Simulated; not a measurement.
# The (110) face of bcc W (6-atom slab): surface electronic structure

Aim: the bands that angle-resolved photoemission would see on the (110) face of bcc W (6-atom slab), and the vacuum level. Spin–orbit coupling is left out of the bands unless a step names it.

What experiments report for this system:
- Work function, clean W(110), literature thermionic value: 5.25 eV (thermionic emission (literature); single crystal used for calibration; Literature thermionic value used here to calibrate the spectrometer). Quoted in “Viable thermionic emission from graphene-covered metals”, 2012, arxiv:1204.5260.
- Band energy, binding energy below Fermi level of the surface-state Dirac point at kx = 0.40 A^-1, ky = 0, in the projected bulk gap: 0.84 eV (spin-resolved time-of-flight momentum microscopy (ARPES); clean W(110) single-crystal surface; Crossing energy read from momentum-microscopy sections; another surface band crosses the cone slightly below the Dirac point.). “Spin texture of time-reversal symmetry invariant surface states on W(110)”, 2016, pmc:4942615.
- Work function, clean W(110): 5.22 eV (Literature experimental value quoted in the paper's theory part, without source or temperature). Quoted in “Observation of hydrogen-induced Dzyaloshinskii-Moriya interaction and reversible switching of magnetic chirality”, 2021, arxiv:2103.01166.

Calculated with an electronic-structure code; DFT, PBEsol, plane-wave PAW, default files, scalar-relativistic.

This is a report of a sequence of runs, with most program output left out.

## Step 1: The starting structure

The cell holds 6 atoms: 6 W. Its edges and angles: a = 2.741 Å, b = 4.476 Å, c = 27.189 Å, α = 90.0°, β = 90.0°, γ = 144.7°. It derives from W. How the cell was made: stoichiometric; both faces alike. Regions: L1, 1 atom (1 W); L2, 1 atom (1 W); L3, 1 atom (1 W); mid, 1 atom (1 W); rest, 2 atoms (2 W). Vacuum lies along c.

## Step 2: Relaxing the atoms

The cut or typed positions aren't at rest, and spectra shift with geometry, so the relaxation comes first. 2 atoms are held to stand for the bulk.

File input.yaml:

```yaml
crystal:
  lattice:
    - [2.7407019351, 0.0, 0.0]
    - [-3.6542692468, 2.5839585647, 0.0]
    - [0.0, 0.0, 27.1888687968]
  atoms:
    - { symbol: W, position: [1.0, 1.0, 0.70576194] }
    - { symbol: W, position: [1.0, 0.5, 0.623457164] }
    - { symbol: W, position: [1.0, 1.0, 0.541152388] }
    - { symbol: W, position: [1.0, 0.5, 0.458847612] }
    - { symbol: W, position: [1.0, 1.0, 0.376542836] }
    - { symbol: W, position: [1.0, 0.5, 0.29423806] }
kpoints:
  mp_grid: { grid: [18, 18, 1] }
scf:
  occupations: { method: fermi_dirac, width: 0.05 }
  n_extra_bands: 8
hamiltonian:
  xc: pbesol
  pseudopotentials: { kind: paw }
output:
  forces: true
  write_potential: true
  volumetric_format: []
relax:
  f_tol: 0.03
  max_steps: 45
  constraints: [{ sites: [2, 3] }]
```

Run with:

```sh
dft run input.yaml --threads 4 --pin off --max-ram 8192MiB --backend cpu --events-out ev --progress --plain --runs-dir out
```

Elapsed: 50 s, on 4 threads of Intel Xeon at 2.80GHz (Skylake/Cascade Lake), shared host; peak memory 1 GiB.

The steps of the relaxation:

```csv
step,energy less that of the first step (eV),largest force component (eV/Å)
1,0.0000,0.8453
2,0.0995,1.6860
3,-0.0837,0.2445
4,-0.0865,0.0885
5,-0.0877,0.0016
```

Relaxation step 2 was tried and not accepted.

The run keeps the 8 symmetry operations that it works with, so distortions that break them were not tested.

The atoms that moved most (Å):

```csv
atom,dx,dy,dz,length
W6,0.000,0.000,0.105,0.105
W1,0.000,0.000,-0.105,0.105
W5,0.000,0.000,0.007,0.007
W2,0.000,0.000,-0.007,0.007
```

Final coordinates:

```xyz
6
Lattice="2.7407 0.0000 0.0000 -3.6543 2.5840 0.0000 0.0000 0.0000 27.1889" Properties=species:S:1:pos:R:3
W    -0.9136    2.5840   19.0840
W     0.9136    1.2920   16.9441
W    -0.9136    2.5840   14.7133
W     0.9136    1.2920   12.4755
W    -0.9136    2.5840   10.2447
W     0.9136    1.2920    8.1049
```

Numbers from this step:

| Quantity | Value |
| --- | --- |
| free energy | -61536.2461 eV |
| energy at zero smearing | -61536.2293 eV |
| smearing term TS | 0.03351 eV |
| Fermi energy | 8.682 eV |
| symmetry operations | 8 |
| work function, upper face | 4.891 eV |
| work function, lower face | 4.891 eV |

The relaxation ends 15 meV an atom lower, with a largest force component of 0.0016 eV/Å on the free atoms.

## Step 3: Layer-resolved bands, DOS and potential

The main run: bands along the zone's path, each state's share in the top and middle regions, the DOS and the planar potential.

File input.yaml:

```yaml
crystal:
  lattice:
    - [2.7407019351, 0.0, 0.0]
    - [-3.6542692468, 2.5839585647, 0.0]
    - [0.0, 0.0, 27.1888687968]
  atoms:
    - { symbol: W, position: [1.0, 1.0, 0.7019046823] }
    - { symbol: W, position: [1.0, 0.5, 0.6232014605] }
    - { symbol: W, position: [1.0, 1.0, 0.541152388] }
    - { symbol: W, position: [1.0, 0.5, 0.458847612] }
    - { symbol: W, position: [1.0, 1.0, 0.3767985395] }
    - { symbol: W, position: [1.0, 0.5, 0.2980953177] }
kpoints:
  mp_grid: { grid: [24, 24, 1] }
scf:
  occupations: { method: fermi_dirac, width: 0.05 }
  n_extra_bands: 8
hamiltonian:
  xc: pbesol
  pseudopotentials: { kind: paw }
output:
  forces: true
  write_potential: true
  volumetric_format: []
  dos:
    projected: true
    de: 0.05
    e_range: [-30, 12]
    method: { smearing: { sigma: 0.15, scheme: gaussian } }
  eigenstates:
    kpoints:
      - [0.5, 0.0, 0.0]
      - [0.45833333, 0.0, 0.0]
      - [0.41666667, 0.0, 0.0]
      - [0.375, 0.0, 0.0]
      - [0.33333333, 0.0, 0.0]
      - [0.29166667, 0.0, 0.0]
      # [... 32 more points ...]
      - [0.05, 0.05, 0.0]
      - [0.025, 0.025, 0.0]
    e_range: [-8.0, 4.0]
    unfold:
      supercell_matrix: [[1, 0, 0], [0, 1, 0], [0, 0, 1]]
      layers:
        axis: 3
        edges: [0.150976, 0.417823, 0.417923, 0.582077, 0.582177, 0.849023]
```

It took 28 s on 4 threads; peak memory 1.3 GiB.

Numbers from this step:

| Quantity | Value |
| --- | --- |
| free energy | -61536.2585 eV |
| energy at zero smearing | -61536.2443 eV |
| smearing term TS | 0.02858 eV |
| Fermi energy | 8.689 eV |
| zero of energy | Fermi level |
| share of occupied states in no projected shell | 0.0219 of the occupied states in the window |
| DOS at the Fermi level | 3.512 states/eV/cell |
| work function, upper face | 4.885 eV |
| work function, lower face | 4.885 eV |

A(k,E), total over k along the path and E. Zero: Fermi level.

Ten even steps from '_' (0.0 eV⁻¹) to '@' (8.5 eV⁻¹), each cell a mean:
```
..::--..::::..::::..__..__..__--==::------..--::..::::______
____--....::==::--::__..______....::::::::::..--------__..__
__....--....::::--____::==::..::====--::--____--..::::__::--
......--::::------::..::..--__::::..====::....--------__..::
::::..::======@@++::==::____..--......--::----::@@%%::----__
....::====--****##++--::--::--==..__..::====++****##**++::--
____::--====++==++##++--..::----::::::--**##====++++##**--::
__::----======..::**++..__..**::::..::==::**++++..::++**--__
==--====++==::::::======::--**++::::::::--==++--::::--====--
..::--##%%++::..::==****######**====****++==++::..::--******
::--++**##==------::::++**++--------++++++======------::==**
..==++==::--..________......::::::::::--==--....__________..
::--##--::..________..____....--::..----::::::__________..__
==--**==..::______..--------::++##****++--::::________------
::**::::::::______::..::::..::--++**##++--..::..____......::
++++__........____--::::..::==::::--::..==::....____::::::..
++::____....::__--....--==--==::....______--..--__..--__::==
--______..__------..::======........______......====..::====
__________....--....::....________________......--::....::..
____________..____....______________________..________..____
__________....__..____________________________..__..__..____
__________..__..__::________________________..__........____
```
Columns: k along the path (Å⁻¹) from 0 to 7.48 (not evenly spaced); rows upwards: E (eV) from -7.7 to 0.353.

A(k,E), top over k along the path and E. Zero: Fermi level.

Ten even steps from '_' (0.01 eV⁻¹) to '@' (2.98 eV⁻¹), each cell a mean:
```
..----..::::..::::..__..__::__--==::------..--::::::::______
____==__..::++--==::__..______....--..::::::..----====__..__
__..::==....::::==__..::--::::..++++==::++____--::----__::::
......==--::==--==::..::..::__::--..++++::::..----==--__....
::::..--======@@++--==..____::--......--::--==--@@##--==--__
....::++====****##**--..--::====____..::--==++********++..--
____::--======--==**++--..::--::::..::--++**++======****--::
__..::::====--..::++++::__::**::::....--::**++==....==**--__
==--==--==--::::::--====::==**==::::::::--====::::::::--++--
..::--****==....::==++**####****====****++--==::..::--++++##
..--==++##==------::::--==--::------==++==----==----::..--==
..==**==::--..__________..__::::::::::------..______________
::--**--::..________..____....--::..----::----______________
++--++--..::______..==------::==******++--::::________==----
--++::....::______::..::::..::----==++==--..::::____....::::
++==____......____--::::..--==::::--....::::....____::::::..
==..____....--__--....--==--::..::..______::..--__..--__::==
::______..__::==--..::----::____....______......====..::----
__________..__::....::....__________________....::::........
____________..____....______________________..________..____
__________..____..____________________________..__..__..____
__________..__..__::________________________..........______
```
Columns: k along the path (Å⁻¹) from 0 to 7.48 (not evenly spaced); rows upwards: E (eV) from -7.7 to 0.353.

A(k,E), middle over k along the path and E. Zero: Fermi level.

Values in eV⁻¹, 12 rows by 16 columns, each cell a mean:
```
0.38 0.43 0.57 0.45 0.46 0.14 0.16 0.17 0.74 0.84 0.65 0.53 0.52 0.41 0.25 0.16
0.27 0.33 0.35 0.56 0.57 0.18 0.91 0.46 0.61 0.51 0.40 0.17 0.55 0.58 0.20 0.74
0.80 0.39 0.88 1.42 1.44 0.62 0.39 0.54 0.71 0.48 0.66 0.55 1.01 1.89 0.48 0.63
0.31 1.02 0.91 1.61 2.03 1.73 0.77 1.00 0.82 0.85 1.34 1.77 1.58 1.89 2.08 0.81
0.73 1.25 1.62 1.22 1.01 1.51 0.58 1.27 1.13 0.57 1.07 1.53 1.56 0.76 1.65 0.74
0.83 1.50 2.44 0.91 0.86 1.58 2.04 2.00 1.10 1.19 1.76 1.64 1.05 0.80 1.30 2.02
0.84 1.59 0.69 0.32 0.16 0.21 0.42 0.48 0.66 0.68 0.88 0.78 0.29 0.19 0.17 0.37
0.87 1.89 0.49 0.17 0.07 0.56 0.73 0.60 1.76 2.02 1.53 0.54 0.27 0.05 0.42 0.69
1.72 0.31 0.62 0.31 0.31 0.58 0.56 1.00 0.78 0.97 0.91 0.77 0.45 0.11 0.67 0.52
0.95 0.05 0.44 0.65 0.65 0.70 1.44 1.03 0.66 0.47 0.08 0.53 0.57 0.68 0.44 1.43
0.09 0.02 0.23 0.46 0.52 0.55 0.19 0.09 0.09 0.07 0.03 0.31 0.40 0.60 0.56 0.24
0.03 0.02 0.21 0.32 0.36 0.32 0.04 0.03 0.03 0.02 0.02 0.15 0.36 0.43 0.37 0.04
```
Columns: k along the path (Å⁻¹) from 0 to 7.48 (not evenly spaced); rows upwards: E (eV) from -7.7 to 0.353.

Peaks of A(k,E) at the labelled points: for each region the eleven nearest the zero at most, each over 6 % of that point's highest, and the highest may be left out; weight and spread sum the levels within three half widths or 0.3 eV, so near peaks share levels. Peaks of the spectral function, the first 40 of 103 rows:

```csv
point,weight on,E (eV),A (1/eV),weight near the peak,rms spread of levels (eV)
"(½,0)",total,-2.72,6.294,2,0.019
"(½,0)",total,-1.34,3.576,1,0
"(½,0)",total,-1.02,3.58,1,0
"(½,0)",total,0.3,4.024,2,0.127
"(½,0)",top,-3.46,0.873,0.241,0
"(½,0)",top,-2.72,2.364,0.754,0.019
"(½,0)",top,-1.34,1.103,0.307,0
"(½,0)",top,-1.02,1.122,0.313,0
"(½,0)",top,0.3,1.059,0.552,0.126
"(½,0)",middle,-4.66,1.397,0.4,0.01
"(½,0)",middle,-4.1,1.261,0.358,0
"(½,0)",middle,-3.46,1.727,0.517,0
"(½,0)",middle,-2.7,1.57,0.49,0.017
"(½,0)",middle,-1.34,1.37,0.386,0
"(½,0)",middle,-1.02,1.336,0.373,0
"(½,0)",middle,0.3,1.902,0.896,0.126
Γ,total,-3.34,3.78,2,0.133
Γ,total,-2.76,3.55,1,0
Γ,total,-2.1,4.071,2,0.146
Γ,total,-1.8,5.007,3,0.117
Γ,total,-1.56,7.868,4,0.178
Γ,total,-1.18,13.1,5,0.066
Γ,total,-0.46,3.71,1,0
Γ,total,0.14,3.559,1,0
Γ,top,-3.34,1.539,0.681,0.127
Γ,top,-2.76,1.028,0.284,0
Γ,top,-2.1,1.065,0.548,0.146
Γ,top,-1.8,1.517,0.947,0.121
Γ,top,-1.54,2.602,1.266,0.176
Γ,top,-1.18,4.687,1.745,0.062
Γ,top,-0.46,1.575,0.437,0
Γ,top,0.14,1.527,0.439,0
Γ,middle,-3.34,0.701,0.637,0.106
Γ,middle,-2.76,1.494,0.431,0
Γ,middle,-2.1,1.94,0.902,0.145
Γ,middle,-1.8,1.969,1.105,0.108
Γ,middle,-1.58,2.835,1.466,0.18
Γ,middle,-1.14,3.883,1.506,0.074
Γ,middle,-0.48,0.559,0.125,0
Γ,middle,0.16,0.498,0.121,0
```

The DOS has structure finer than the step of the table below, so its rows give means over 0.5 eV, whole bins alone (the curve runs from -11.3 to 0.125 eV). Peaks (eV: height): total -4.67: 6.43, -3.08: 9.41, -2.08: 8.38; W 5d -4.58: 5.38, -3.08: 8.95, -2.08: 7.36; W 6s -6.08: 1.41, -1.98: 0.741; W 6p* -4.58: 0.129, -2.88: 0.230, -1.88: 0.369, -0.78: 0.332.

* holds the states left over by the projection beside any projected weight of its own. DOS against E, zero at the Fermi level; means over each step; values in states/eV/cell:

```csv
E (eV),total,W 5d,W 6s,W 6p*
-10.5,0,0,0,0
-10.0,1.6e-4,0,1.5e-4,1.0e-6
-9.5,0.0783,1.8e-4,0.0774,6.9e-4
-9.0,0.204,0.00154,0.200,0.00305
-8.5,0.374,0.00827,0.358,0.00830
-8.0,0.450,0.0198,0.417,0.0127
-7.5,0.623,0.0552,0.548,0.0197
-7.0,0.835,0.123,0.684,0.0279
-6.5,1.42,0.479,0.902,0.0399
-6.0,3.28,1.96,1.27,0.0604
-5.5,4.30,3.08,1.15,0.0771
-5.0,5.27,4.22,0.953,0.101
-4.5,5.68,4.80,0.770,0.115
-4.0,3.20,2.91,0.220,0.0765
-3.5,6.69,6.46,0.0973,0.132
-3.0,8.90,8.45,0.232,0.214
-2.5,6.45,5.91,0.333,0.203
-2.0,7.94,6.93,0.665,0.341
-1.5,6.78,5.83,0.644,0.313
-1.0,4.38,3.58,0.486,0.305
-0.5,3.48,2.86,0.350,0.270
```

This run's widths, added to any smearing of the DOS itself: Gaussian 0.6 eV, Lorentzian 0.1 eV plus 0.08 an eV of depth. The intensity by binding energy, zero at the Fermi level; values in % of the maximum within 13 eV:

```csv
binding energy (eV),21.2 eV,40.8 eV,1486.7 eV,5950 eV
-1.0,1.91,1.98,1.92,1.99
-0.5,4.52,4.80,4.53,4.68
0.0,23.2,25.2,23.1,23.9
0.5,44.0,48.1,43.8,45.2
1.0,58.4,63.3,58.3,60.1
1.5,81.1,86.0,81.2,83.2
2.0,91.7,94.0,92.1,94.0
2.5,91.0,92.0,91.2,92.0
3.0,99.8,99.8,99.8,99.8
3.5,81.6,80.2,81.9,82.0
4.0,56.7,56.3,57.4,58.6
4.5,57.5,57.2,59.1,61.9
5.0,52.5,51.3,54.9,58.9
5.5,39.3,37.8,42.2,47.0
6.0,25.4,24.2,28.4,33.4
6.5,13.0,12.4,15.5,19.8
7.0,6.15,5.89,8.07,11.5
7.5,3.45,3.33,4.97,7.72
8.0,2.19,2.13,3.38,5.55
8.5,1.51,1.48,2.42,4.09
9.0,1.11,1.09,1.73,2.85
9.5,0.857,0.841,1.21,1.86
10.0,0.690,0.678,0.873,1.20
10.5,0.573,0.563,0.678,0.869
11.0,0.485,0.478,0.557,0.686
```

Maxima picked by a test of local sharpness, so broad peaks and shoulders can be missing; peaks within 0.45 eV of a curve's cut are left out. Valence peaks, by row:

```csv
photon energy (eV),binding energy (eV),height (% of the maximum within 13 eV),main shell,its share (%)
21.2,4.6,57.84,W 5d,99.7
21.2,3,100,W 5d,99.73
21.2,2,91.77,W 5d,99.53
40.8,4.55,57.4,W 5d,99.81
40.8,3,100,W 5d,99.88
40.8,1.95,94.23,W 5d,99.79
1487,4.6,59.62,W 5d,96.19
1487,3,100,W 5d,99.01
1487,2.05,92.22,W 5d,97.87
5950,4.65,62.77,W 5d,89.69
5950,3,100,W 5d,97.32
5950,2,94.05,W 5d,94.14
```

The planar mean, electrostatic potential oscillates, so the rows of the table below give means over windows of 2.19 Å about each position, cut where the curve ends. Its maxima inside the range that stand out by 2 % of the span (Å: eV): 9.2: -3.65, 11.3: -2.86, 13.6: -2.65, 15.9: -2.86, 18.0: -3.65. Its minima: 8.1: -21.8, 10.2: -22.2, 12.5: -22.2, 14.7: -22.2, 17.0: -22.2, 19.1: -21.8.

From the Fermi level. Table of planar mean, electrostatic potential by z; means over each step:

z (Å), planar mean, electrostatic potential (eV) and a bar from the least value:
```
     1.09        4.9 ##############################
     3.29        4.9 ##############################
     5.48        4.6 #############################
     7.67      -10.9 ####
     9.86      -13.1 
    12.05      -12.7 #
    14.24      -12.6 #
    16.43      -12.7 #
    18.62      -12.9 
    20.81        1.9 #########################
    23.00        4.9 ##############################
    25.19        4.9 ##############################
```

(Part 1 of 2 ends here.)

[Logs are printed without paths, hosts, clocks, repeated set-up lines and the standing remarks that a program may print on its own settings, such as how far it seeks lower states.]

[Hosts, paths, dates, database ids (printed as entryN), source tags and the programs' standing remarks are cut or masked in the printed files.]

[Maps of the electrostatic potential energy from the program leave out the sawtooth potential of an applied field or a dipole correction, so their vacuum need not be flat; work functions include it.]
